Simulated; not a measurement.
# LuTe (Fm-3m): phonons and vibrational spectra

Aim: the vibrations of LuTe (Fm-3m), their spectra, and whether the structure is stable.

Program: an electronic-structure code. Level of theory: DFT PBEsol, scalar-relativistic, plane waves, PAW; PAW set soft_1. Results are calculated unless marked as measured.

### Step 1. The structure

It takes space group Fm-3m (No. 225, cubic). The conventional cell has a = 5.961 Å, b = 5.961 Å, c = 5.961 Å, α = 90.00°, β = 90.00°, γ = 90.00°. Nearest to Lu lie 6 Te at 2.98 Å. Nearest to Te lie 6 Lu at 2.98 Å. Farther neighbours and most contacts between anions are not listed.

### Step 2. Relaxation

The cell and atoms are relaxed, since residual forces and stress would shift the frequencies.

File input.yaml:

```yaml
crystal:
  lattice:
    - [0.0, 2.9805, 2.9805]
    - [2.9805, 0.0, 2.9805]
    - [2.9805, 2.9805, 0.0]
  atoms:
    - { symbol: Lu, position: [0.0, 0.0, 0.0] }
    - { symbol: Te, position: [0.5, 0.5, 0.5] }
kpoints:
  mp_grid: { grid: [12, 12, 12] }
hamiltonian:
  xc: pbesol
  pseudopotentials: { kind: paw, paw: { folder: soft_1 }, xc_functional: pbe }
scf:
  occupations: { method: gaussian, width: 0.1 }
output:
  forces: true
  stress: true
  eigenvalues: true
relax:
  adjacent_minimum: "off"
  f_tol: 0.005
  max_steps: 80
  cell: { stress_tol: 0.05 }
```

Command:

```sh
> dft run input.yaml --threads 4 --pin off --max-ram 10240MiB --backend cpu --events-out ev --progress --plain --runs-dir out
```

Numbers of over 12 decimals in the logs are rounded to 6 here.

Output:

```text
Engine: dft, aarch64-unknown-linux-gnu
Pseudopotentials: kind: paw
Pseudopotential: Lu, paw, valence charge 25, recommended cutoff 420 eV (normal), soft_1/Lu.paw
Pseudopotential: Te, paw, valence charge 16, recommended cutoff 420 eV (normal), soft_1/Te.paw
Functional definition: PBEsol
  exchange = pbesol_x
  correlation = pbesol_c
Crystal: 2 atoms, lattice volume = 52.954 Å³
Basis set: ecut = 420 eV, 1037 PW (Γ), exchange–correlation on 60×60×60 points (8 copies of the dense FFT grid, shifted against one another)
Bands: 25, of which v1, the nominal top of the filled ones, is band 21 counted from 1 (20 counted from 0)
Symmetry: 48 space group operations
Space group: Fm-3m (ITA 225), of the structure as read, at distance tolerance 3.8e-5 Å
k-points: 72 of 1728
Non-local potential: Lu, projectors of the file, l = 0: 3, l = 1: 2, l = 2: 2, l = 3: 3
Non-local potential: Te, projectors of the file, l = 0: 2, l = 1: 2, l = 2: 2, l = 3: 1
PAW form: soft (Blöchl's): semilocal exchange-correlation on the pseudo side does not see the compensation charge
PAW frozen core: Lu, regenerated for the run's functional, and the local potential with it (the file was generated under x = pbe(κ = 0.804, μ = 0.219515), c = pbe(β = 0.066725))
PAW frozen core: Te, regenerated for the run's functional, and the local potential with it (the file was generated under x = pbe(κ = 0.804, μ = 0.219515), c = pbe(β = 0.066725))
PAW one-centre angular grid: Lu, 590 points (default); XC on 64 Gauss nodes
PAW one-centre angular grid: Te, 590 points (default); XC on 64 Gauss nodes
Initial density: superposition of atomic densities (chi_scale 0.1, normalization cell, long waves kept (reshape's long-wave potential 0.00 eV rms))
Initial wavefunctions: pseudopotential atomic-orbital guess
Functional: x = pbesol(κ = 0.804, μ = 0.123457), c = pbesol(β = 0.046)
SCF iter   1: F=—  HF=-21516.930463 eV  |F-HF|=—  |Δ(HF+E_count)|=         —  Δρ=5.78e-2  dr2=2.87e0  ethr=3.10e-3  ⟨swp⟩=6.5  Hψ=8762  notcnv=0
preconditioner: auto → Kerker (q_TF=auto, 2.614 Å⁻¹)  [metal: Δε(μ)=0.010 eV  Ē_g=9.327 eV  σ=0.100 eV  W_gap=0.05  n_scr=14 (ndim 8)  ℏωp=24.5 eV  f_vac=0.000  D(μ)=0.98/eV (n_scr^D=8)]
SCF iter   2: F=—  HF=-21516.225963 eV  |F-HF|=—  |Δ(HF+E_count)|=   7.04e-1  Δρ=2.46e-2  dr2=6.14e-1  ethr=3.10e-3  ⟨swp⟩=4.8  Hψ=5077  notcnv=0  defer=18
SCF iter   3: F=—  HF=-21516.069099 eV  |F-HF|=—  |Δ(HF+E_count)|=   1.57e-1  Δρ=1.93e-2  dr2=2.53e-1  ethr=1.50e-3  ⟨swp⟩=4.3  Hψ=4562  notcnv=0  defer=19
SCF iter   4: F=—  HF=-21515.908404 eV  |F-HF|=—  |Δ(HF+E_count)|=   1.61e-1  Δρ=4.33e-3  dr2=8.03e-3  ethr=6.16e-4  ⟨swp⟩=4.1  Hψ=5276  notcnv=0  defer=19
SCF iter   5: F=—  HF=-21515.924035 eV  |F-HF|=—  |Δ(HF+E_count)|=   1.56e-2  Δρ=2.09e-3  dr2=1.09e-3  ethr=1.96e-5  ⟨swp⟩=3.0  Hψ=5010  notcnv=0  defer=19
SCF iter   6: F=—  HF=-21515.923175 eV  |F-HF|=—  |Δ(HF+E_count)|=   8.60e-4  Δρ=3.65e-4  dr2=6.60e-5  ethr=2.66e-6  ⟨swp⟩=2.3  Hψ=3467  notcnv=0  defer=19
SCF iter   7: F=—  HF=-21515.923246 eV  |F-HF|=—  |Δ(HF+E_count)|=   7.11e-5  Δρ=1.18e-4  dr2=8.10e-6  ethr=1.61e-7  ⟨swp⟩=2.8  Hψ=3656  notcnv=0  defer=19
SCF iter   8: F=—  HF=-21515.923246 eV  |F-HF|=—  |Δ(HF+E_count)|=   6.76e-8  Δρ=3.06e-5  dr2=7.74e-7  ethr=1.98e-8  ⟨swp⟩=2.4  Hψ=3205  notcnv=0  defer=19
SCF iter   9: F=-21515.923246 eV  HF=-21515.923246 eV  |F-HF|=1.16e-8  |Δ(HF+E_count)|=   5.00e-8  Δρ=7.83e-6  dr2=3.51e-8  ethr=2.44e-10  ⟨swp⟩=12.2  Hψ=13523  notcnv=0
SCF 1 converged in 9 iterations: F = -21515.923246 eV  dr2 = 3.51e-8
  greatest PAW one-centre occupation: 0.998 electrons in one spin orbital (limit 2), on the Te atom at site 1 (counted from 0), in its partial waves of l = 2
relax step   1: F+E_penalty+E_count = -21515.92324611 eV  Δ(F+E_penalty+E_count) = +0.000e0 eV  max|allowed force component| = 1.045e-29 eV/Å  Δτ_max = 0.0000 Å  P = -0.399 GPa  Ω = 52.954 Å³  (9 SCF iters, dr2 threshold 1.00e-7 eV, accepted)
Crystal: 2 atoms, lattice volume = 52.373 Å³
Basis set: ecut = 420 eV, 965 PW (Γ), exchange–correlation on 60×60×60 points (8 copies of the dense FFT grid, shifted against one another)
Initial density: handed on by an earlier stage of this run
Initial wavefunctions: those handed on with the density
iter 1 solved again at ethr=4.66e-7 eV; its pass at ethr=3.10e-3 eV (dr2=1.91e-4 eV) is discarded
SCF iter   1: F=—  HF=-21515.923569 eV  |F-HF|=—  |Δ(HF+E_count)|=         —  Δρ=5.90e-4  dr2=4.06e-4  ethr=4.66e-7  ⟨swp⟩=4.0  Hψ=12717  notcnv=0
eigensolver tolerance schedule calibrated: the retry pair's looser diagonalisation under-reported the residual by θ = 0.53 (0.14/decade); ethr = c·dr2/N_el runs at the constant in force after the calibration composes with the one it found (an armed cap, an earlier calibration), c = 5.2e-2
preconditioner: auto → Kerker (q_TF=auto, 2.619 Å⁻¹)  [metal: Δε(μ)=0.018 eV  Ē_g=8.237 eV  σ=0.100 eV  W_gap=0.10  n_scr=14 (ndim 8)  ℏωp=24.6 eV  f_vac=0.000  D(μ)=0.56/eV (n_scr^D=0)]
SCF iter   2: F=—  HF=-21515.923474 eV  |F-HF|=—  |Δ(HF+E_count)|=   9.56e-5  Δρ=3.74e-4  dr2=1.62e-4  ethr=4.66e-7  ⟨swp⟩=2.1  Hψ=2423  notcnv=0
SCF iter   3: F=—  HF=-21515.923426 eV  |F-HF|=—  |Δ(HF+E_count)|=   4.75e-5  Δρ=1.09e-4  dr2=6.58e-6  ethr=2.05e-7  ⟨swp⟩=3.0  Hψ=3363  notcnv=0
SCF iter   4: F=—  HF=-21515.923415 eV  |F-HF|=—  |Δ(HF+E_count)|=   1.09e-5  Δρ=6.72e-5  dr2=2.39e-6  ethr=8.36e-9  ⟨swp⟩=3.1  Hψ=4595  notcnv=0
SCF iter   5: F=—  HF=-21515.923416 eV  |F-HF|=—  |Δ(HF+E_count)|=   7.55e-7  Δρ=3.00e-5  dr2=4.09e-7  ethr=3.04e-9  ⟨swp⟩=2.3  Hψ=3316  notcnv=0
SCF iter   6: F=-21515.923416 eV  HF=-21515.923416 eV  |F-HF|=5.04e-8  |Δ(HF+E_count)|=   1.54e-7  Δρ=1.06e-5  dr2=6.08e-8  ethr=2.54e-10  ⟨swp⟩=10.1  Hψ=12079  notcnv=0
SCF 2 converged in 6 iterations: F = -21515.923416 eV  dr2 = 6.08e-8
relax step   2: F+E_penalty+E_count = -21515.92341583 eV  Δ(F+E_penalty+E_count) = -1.697e-4 eV  max|allowed force component| = 1.893e-29 eV/Å  Δτ_max = 0.0000 Å  P = +0.409 GPa  Ω = 52.373 Å³  energy of the carried Pulay correction = +1.733e-4 eV  (6 SCF iters, dr2 threshold 2.00e-7 eV, rejected (line search))
Crystal: 2 atoms, lattice volume = 52.666 Å³
iter 1 solved again at ethr=1.17e-7 eV; its pass at ethr=3.10e-3 eV (dr2=4.80e-5 eV) is discarded
SCF iter   1: F=—  HF=-21515.923734 eV  |F-HF|=—  |Δ(HF+E_count)|=         —  Δρ=3.02e-4  dr2=1.05e-4  ethr=1.17e-7  ⟨swp⟩=3.9  Hψ=12405  notcnv=0
eigensolver tolerance schedule calibrated: the retry pair's looser diagonalisation under-reported the residual by θ = 0.54 (0.12/decade); ethr = c·dr2/N_el runs at the constant in force after the calibration composes with the one it found (an armed cap, an earlier calibration), c = 6.6e-2
preconditioner: auto → Kerker (q_TF=auto, 2.617 Å⁻¹)  [metal: Δε(μ)=0.020 eV  Ē_g=8.220 eV  σ=0.100 eV  W_gap=0.11  n_scr=14 (ndim 8)  ℏωp=24.5 eV  f_vac=0.000  D(μ)=0.57/eV (n_scr^D=0)]
SCF iter   2: F=—  HF=-21515.923707 eV  |F-HF|=—  |Δ(HF+E_count)|=   2.70e-5  Δρ=1.90e-4  dr2=4.28e-5  ethr=1.17e-7  ⟨swp⟩=2.0  Hψ=2332  notcnv=0
SCF iter   3: F=—  HF=-21515.923696 eV  |F-HF|=—  |Δ(HF+E_count)|=   1.06e-5  Δρ=2.96e-5  dr2=5.43e-7  ethr=6.92e-8  ⟨swp⟩=2.5  Hψ=3140  notcnv=0
SCF iter   4: F=—  HF=-21515.923696 eV  |F-HF|=—  |Δ(HF+E_count)|=   1.44e-7  Δρ=3.93e-5  dr2=5.04e-7  ethr=8.79e-10  ⟨swp⟩=3.1  Hψ=4671  notcnv=0
SCF iter   5: F=—  HF=-21515.923696 eV  |F-HF|=—  |Δ(HF+E_count)|=   1.37e-7  Δρ=9.02e-6  dr2=7.88e-8  ethr=8.15e-10  ⟨swp⟩=3.0  Hψ=3817  notcnv=0
SCF iter   6: F=—  HF=-21515.923696 eV  |F-HF|=—  |Δ(HF+E_count)|=   1.37e-7  Δρ=5.34e-6  dr2=2.18e-8  ethr=1.27e-10  ⟨swp⟩=3.0  Hψ=3499  notcnv=0
SCF iter   7: F=—  HF=-21515.923696 eV  |F-HF|=—  |Δ(HF+E_count)|=   1.18e-8  Δρ=2.24e-6  dr2=4.42e-9  ethr=3.52e-11  ⟨swp⟩=2.7  Hψ=3733  notcnv=0
SCF iter   8: F=—  HF=-21515.923696 eV  |F-HF|=—  |Δ(HF+E_count)|=   1.15e-9  Δρ=4.33e-7  dr2=1.56e-10  ethr=7.15e-12  ⟨swp⟩=2.2  Hψ=3046  notcnv=0
SCF iter   9: F=-21515.923696 eV  HF=-21515.923696 eV  |F-HF|=0.00e0  |Δ(HF+E_count)|=  5.09e-11  Δρ=7.59e-8  dr2=3.05e-12  ethr=1.00e-12  ⟨swp⟩=8.3  Hψ=15073  notcnv=0
SCF 3 converged in 9 iterations: F = -21515.923696 eV  dr2 = 3.05e-12
relax step   3: F+E_penalty+E_count = -21515.92369619 eV  Δ(F+E_penalty+E_count) = -4.501e-4 eV  max|allowed force component| = 3.642e-29 eV/Å  Δτ_max = 0.0000 Å  P = -0.004 GPa  Ω = 52.666 Å³  energy of the carried Pulay correction = +8.577e-5 eV  (9 SCF iters, accepted)
Initial wavefunctions: pseudopotential atomic-orbital guess (no wavefunctions were taken with the density)
iter 1 solved again at ethr=9.65e-8 eV; its pass at ethr=3.10e-3 eV (dr2=3.96e-5 eV) is discarded
SCF iter   1: F=—  HF=-21515.923612 eV  |F-HF|=—  |Δ(HF+E_count)|=         —  Δρ=7.34e-6  dr2=6.42e-9  ethr=9.65e-8  ⟨swp⟩=6.2  Hψ=18804  notcnv=0
eigensolver tolerance schedule: the retry pair's looser diagonalisation over-reported the residual by 6159.60 of it (diagonalisation noise at 0.24 of the residual, at the tolerance the schedule requests for it); recorded, not acted on — ethr = c·dr2/N_el stays at c = 1.0e-1
preconditioner: auto → Kerker (q_TF=auto, 2.617 Å⁻¹)  [metal: Δε(μ)=0.020 eV  Ē_g=8.222 eV  σ=0.100 eV  W_gap=0.11  n_scr=14 (ndim 8)  ℏωp=24.5 eV  f_vac=0.000  D(μ)=0.57/eV (n_scr^D=0)]
SCF iter   2: F=—  HF=-21515.923610 eV  |F-HF|=—  |Δ(HF+E_count)|=   1.86e-6  Δρ=4.21e-6  dr2=4.69e-9  ethr=1.57e-11  ⟨swp⟩=4.6  Hψ=6505  notcnv=0
SCF iter   3: F=—  HF=-21515.923610 eV  |F-HF|=—  |Δ(HF+E_count)|=   1.27e-9  Δρ=2.15e-6  dr2=6.73e-10  ethr=1.14e-11  ⟨swp⟩=3.2  Hψ=3755  notcnv=0
SCF iter   4: F=—  HF=-21515.923610 eV  |F-HF|=—  |Δ(HF+E_count)|=  4.18e-10  Δρ=9.88e-7  dr2=1.98e-10  ethr=1.64e-12  ⟨swp⟩=2.2  Hψ=3317  notcnv=0
SCF iter   5: F=—  HF=-21515.923610 eV  |F-HF|=—  |Δ(HF+E_count)|=  6.55e-11  Δρ=1.98e-7  dr2=6.69e-12  ethr=1.00e-12  ⟨swp⟩=9.2  Hψ=15835  notcnv=0
SCF iter   6: F=-21515.923610 eV  HF=-21515.923610 eV  |F-HF|=0.00e0  |Δ(HF+E_count)|=  1.82e-11  Δρ=7.58e-8  dr2=1.52e-12  ethr=1.00e-12  ⟨swp⟩=8.2  Hψ=11750  notcnv=0
SCF 4 converged in 6 iterations: F = -21515.923610 eV  dr2 = 1.52e-12
relax step   4: F+E_penalty+E_count = -21515.92361009 eV  Δ(F+E_penalty+E_count) = +8.610e-5 eV  max|allowed force component| = 3.681e-29 eV/Å  Δτ_max = 0.0000 Å  P = -0.005 GPa  Ω = 52.666 Å³  stress off target by 4.66e-3 GPa  SCF on the basis re-selected at this cell (its energy is not comparable with the rows above)  (6 SCF iters)
basis re-selected at this cell: Δ(F+E_penalty+E_count) = +8.610e-5 eV, ΔP = -0.001 GPa vs the last step (what re-selecting the basis moved, of the pressure what is left beyond the Pulay correction that the steps carried, after the strain that the cell walked since its last selection, with what the two solves' SCF thresholds leave and, on support functions, any second-order correction that the steps lacked; it is no m [...]
SCF converged after 6 iterations
Free energy (F): -21515.923610 eV
Harris-Foulkes:  -21515.923610 eV  (|F-HF|=0.00e0)
Internal energy: -21515.920760 eV  (E = F + TS)
E sigma→0 (E₀):  -21515.922185 eV
Entropy (-TS):   -0.002850 eV (-1.425 meV/atom)
Fermi energy:    14.999869 eV
--- Per-component energies (eV) ---
  E_band       = -192.148029
  E_kinetic    = 595.554841
  E_local      = -8338.136676  (includes V_loc(G=0)·N_el)
  E_nonlocal   = 755.417646
  E_hartree    = 3639.096672
  E_xc         = -329.357109
  E_vxc        = -356.208627  (∫ρ·V_xc dr)
  E_paw        = -11897.592802  (= ΣΔE_a)
  E_vpaw       = -126.968636  (= ΣTr[D̂ρ^β])
  E_aug_tail   = 0.000072  (compensation charges beyond the density's cutoff)
  E_ewald      = -5942.470101
  E_core_change = 1.566696  (= ΣΔE_core)
  E_smearing   = -0.002850  (= −TS)
  E_closure    = 0.000000  (closes the sum)
  Σ components = -21515.923610   (vs F -21515.923610, Δ=0.00e0)
--- Forces (eV/Å), atoms counted from 1 ---
  atom   1  Lu    -0.00000000     0.00000000    -0.00000000
  atom   2  Te     0.00000000     0.00000000     0.00000000
  max |Σ_I F_I| component: 6.10e-29 eV/Å
--- Stress (GPa, compression-positive) ---
       -0.004664      -0.000000      -0.000000
       -0.000000      -0.004664       0.000000
       -0.000000       0.000000      -0.004664
  P = ⅓ Tr σ = -0.0047 GPa (-0.047 kbar)
--- Band table (eV; the first three rows and the last of 72) ---
  k-point 0: bands = [... 17 lower, 12.8420, 12.8420, 12.8420, 14.7191, 14.7191, 14.7191, 15.4611, 15.4611]
  k-point 1: bands = [... 17 lower, 12.1745, 12.5381, 12.5381, 14.8620, 14.8620, 14.8718, 15.8408, 15.8408]
  k-point 2: bands = [... 17 lower, 11.0025, 11.9615, 11.9615, 14.9838, 15.1731, 15.1731, 16.7479, 16.7479]
  k-point 71: bands = [... 17 lower, 9.8764, 9.8764, 9.9236, 15.8838, 15.9273, 15.9273, 18.0276, 18.1458]
--- Relaxed structure (3 steps of the walk, 2 accepted, 1 SCFs on fresh bases) ---
  F+E_penalty+E_count = -21515.92361009 eV   max|allowed force component| = 3.681e-29 eV/Å   (the final SCF, on the basis selected at the relaxed cell)
  cell:  # Å, volume = 52.6656 Å³
    - [0, 2.975083, 2.975083]
    - [2.975083, 0, 2.975083]
    - [2.975083, 2.975083, 0]
  atoms:
    - { symbol: Lu, position: [0, 0, 0] }
    - { symbol: Te, position: [0.500000, 0.500000, 0.500000] }
```

Wall time 6.2 s (4 threads of Arm Neoverse V2, shared host); peak memory 0.45 GiB; 23 s of CPU time.

Step by step:

```tsv
step	energy less that of the first step (eV)	largest force component (eV/Å)	pressure (GPa)	volume (Å³)
1	0.0000	0.0000	-0.40	52.95
2	-0.0002	0.0000	0.41	52.37
3	-0.0005	0.0000	0.00	52.67
4*	-0.0004	0.0000	0.00	52.67
```

Relaxation steps marked * repeat the geometry before them on a plane-wave basis chosen anew for their cell, so energy and pressure can jump there. Relaxation step 2 was tried and not accepted.

Forces are held to the 48 operations that the run works with; a distortion that breaks them can't arise in this run.

```tsv
conventional cell, symmetrised	before	after	change
a (Å)	5.961	5.950	-0.2 %
b (Å)	5.961	5.950	-0.2 %
c (Å)	5.961	5.950	-0.2 %
volume (Å³/atom)	26.48	26.33	-0.5 %
```

Final coordinates:

```
Lu Te
1.0
     0.00000    2.97508    2.97508
     2.97508    0.00000    2.97508
     2.97508    2.97508    0.00000
Lu Te
1 1
Direct
  0.00000 0.00000 0.00000
  0.50000 0.50000 0.50000
```

Numbers from this step:

```
pressure          : -0.004664 GPa
volume per atom   : 26.33 Å³
gap on the k-mesh : 0 eV
```

In this step the volume went from 26.48 to 26.33 Å³/atom.

### Step 3. Relaxing to small forces for the phonons

Phonons need a cell at rest on their own settings, so the relaxation is repeated with tight tolerances on forces and stress, using the mesh and the filling of the phonon run that follows.

input.yaml, the sections that differ from step 2:

```yaml
crystal:
  lattice:
    - [0.0, 2.9750833735, 2.9750833735]
    - [2.9750833735, 0.0, 2.9750833735]
    - [2.9750833735, 2.9750833735, 0.0]
  atoms:
    - { symbol: Lu, position: [0.0, 0.0, 0.0] }
    - { symbol: Te, position: [0.5, 0.5, 0.5] }
scf:
  occupations: { method: methfessel_paxton, width: 0.2 }
relax:
  adjacent_minimum: "off"
  f_tol: 0.001
  max_steps: 60
  cell: { stress_tol: 0.01 }
# kpoints, hamiltonian, output: as in step 2
```

Output:

```text
[...]
Crystal: 2 atoms, lattice volume = 52.666 Å³
Basis set: ecut = 420 eV, 965 PW (Γ), exchange–correlation on 60×60×60 points (8 copies of the dense FFT grid, shifted against one another)
Bands: 25, of which v1, the nominal top of the filled ones, is band 21 counted from 1 (20 counted from 0)
Symmetry: 48 space group operations
[...]
k-points: 72 of 1728
[...]
k-point 71: bands = [... 17 lower, 9.8792, 9.8792, 9.9263, 15.8872, 15.9304, 15.9304, 18.0309, 18.1494, ... 4 higher]
--- Relaxed structure (3 steps of the walk, 2 accepted, 1 SCFs on fresh bases) ---
[...]
cell:  # Å, volume = 52.6557 Å³
    - [0, 2.974895, 2.974895]
    - [2.974895, 0, 2.974895]
    - [2.974895, 2.974895, 0]
  atoms:
    - { symbol: Lu, position: [0, 0, 0] }
    - { symbol: Te, position: [0.5, 0.5, 0.5] }
[key lines of the parts left out:]
SCF converged after 6 iterations
Free energy (F): -21515.919978 eV
Fermi energy:    15.008555 eV
P = ⅓ Tr σ = -0.0000 GPa (-0.000 kbar)
```

Elapsed: 6.4 s, on 4 threads; peak memory 0.46 GiB; 23 s of CPU time.

Little changed from the start: no atom moved by 0.005 Å and no cell edge by 0.1 %.

Numbers from this step:

```yaml
pressure: -2.30e-5 GPa
```

The forces vanish by symmetry and the pressure is 0.000 GPa, within the tolerances set. The cell now holds 26.33 Å³/atom.

### Step 4. Modes at Γ

The zone centre comes first: it holds the modes that light can see, as far as symmetry allows. No field response is asked, since the mesh shows no gap.

input.yaml, the sections that differ from step 3:

```yaml
crystal:
  lattice:
    - [0.0, 2.9748952335, 2.9748952335]
    - [2.9748952335, 0.0, 2.9748952335]
    - [2.9748952335, 2.9748952335, 0.0]
  atoms:
    - { symbol: Lu, position: [0.0, 0.0, 0.0] }
    - { symbol: Te, position: [0.5, 0.5, 0.5] }
output:
  eigenvalues: true
phonons:
  method: dfpt
# kpoints, hamiltonian, scf: as in step 3
# relax: removed
```

Output:

```text
[...]
Crystal: 2 atoms, lattice volume = 52.656 Å³
Basis set: ecut = 420 eV, 965 PW (Γ), exchange–correlation on 60×60×60 points (8 copies of the dense FFT grid, shifted against one another)
Bands: 25, of which v1, the nominal top of the filled ones, is band 21 counted from 1 (20 counted from 0)
Symmetry: 48 space group operations
k-points: 163 of 1728 (irreducible under 8 space group operations, time reversal used)
[...]
SCF iter   1: F=—  HF=-21516.927570 eV  |F-HF|=—  |Δ(HF+E_count)|=         —  Δρ=5.81e-2  dr2=2.88e0  ethr=3.10e-3  ⟨swp⟩=7.4  Hψ=44144  notcnv=0
[...]
SCF iter  12: F=-21515.919978 eV  HF=-21515.919978 eV  |F-HF|=0.00e0  |Δ(HF+E_count)|=  3.64e-11  S|Δr|=    0.00e0  Δρ=1.07e-7  dr2=4.32e-12  ethr=1.00e-12  ⟨swp⟩=18.6  Hψ=44469  notcnv=0
SCF 1 converged in 12 iterations: F = -21515.919978 eV  dr2 = 4.32e-12
[...]
DFPT response loops at Γ: preconditioner auto → Kerker (q_TF=auto, 2.617 Å⁻¹) (partly filled bands, converged f_vac=0.000); β = 1.00, the filter's whole step (`scf.mixing.beta` (0.50) is not read by the response loops under this deck's `scf.mixing.preconditioner`; to damp them name `kerker` or `kerker_dos`, under which they read `scf.mixing.beta`, and type it under 1.00, their step now; both keys bind the ground state too); Broyden in place of MSR1
SCF converged after 12 iterations
[...]
Free energy (F): -21515.919978 eV
[...]
Internal energy: -21515.923378 eV  (E = F + TS)
E sigma→0 (E₀):  -21515.920828 eV
Entropy (-TS):   0.003400 eV (1.700 meV/atom)
Fermi energy:    15.008555 eV
[...]
--- Band table (eV; the first three rows and the last of 163) ---
  k-point 0: bands = [... 17 lower, 12.8455, 12.8455, 12.8455, 14.7218, 14.7218, 14.7218, 15.4640, 15.4640, ... 4 higher]
  k-point 1: bands = [... 17 lower, 12.1778, 12.5414, 12.5414, 14.8648, 14.8648, 14.8747, 15.8438, 15.8438, ... 4 higher]
  k-point 2: bands = [... 17 lower, 11.0056, 11.9645, 11.9645, 14.9868, 15.1759, 15.1759, 16.7512, 16.7512, ... 4 higher]
  k-point 162: bands = [... 17 lower, 9.8792, 9.8792, 9.9263, 15.8872, 15.9304, 15.9304, 18.0309, 18.1494, ... 4 higher]
--- Phonons (Γ-DFPT): 2 representative perturbations + reference, on 163 of 1728 k-points (Σ response iterations 7) ---
  k mesh reduced under 8 symmetry operations, with k and −k counted as one. Each operation leaves every solved perturbation unchanged. A smaller set is not used because it would not reduce the number of displacements times k-points to solve
  ASR residual: 3.573e-4 → 0.000e0 eV/Å²; symmetrization residual: 1.849e-5 eV/Å²
  ASR residual per site (eV/Å²): 3.57e-4 2.11e-4
  Γ frequencies (cm⁻¹): 0.00 0.00 0.00 152.56 152.56 152.56
  non-analytic LO–TO correction: not included (Born effective charges unavailable; polar crystals: no LO–TO splitting at Γ)
```

Elapsed: 17 s, on 4 threads; peak memory 0.97 GiB.

This step gave:

- sum-rule residual before enforcement: 3.57e-4 eV/Å²
- point group: m-3m
- highest optical mode at the zone centre (no LO-TO term): 152.6 cm⁻¹
- lowest optical zone-centre mode: 152.6 cm⁻¹

Patterns of degenerate modes are one choice out of their space. The modes at Γ (shares of kinetic energy by element, %):

```tsv
mode	frequency (cm⁻¹)	symmetry	Lu %	Te %
1	0.0	acoustic	58	42
2	0.0	acoustic	58	42
3	0.0	acoustic	58	42
4	152.6	T1u	42	58
5	152.6	T1u	42	58
6	152.6	T1u	42	58
```

Displacements in mode 4 (152.6 cm⁻¹), the largest set to 1:
```
Lu1  0.00  0.00 -0.73
Te2  0.00  0.00  1.00
```

Before it was imposed, the acoustic sum rule was missed by 3.6e-4 eV/Å². Small misses are needed for a sound result but don't prove that mesh and cutoff are converged. The lowest optical mode is real, 153 cm⁻¹.

(Continued in part 2 of 2.)

[Logs are printed without paths, hosts, clocks, repeated set-up lines and the standing remarks that a program may print on its own settings, such as how far it seeks lower states.]

[Hosts, paths, dates, database ids (printed as entryN), source tags and the programs' standing remarks are cut or masked in the printed files.]
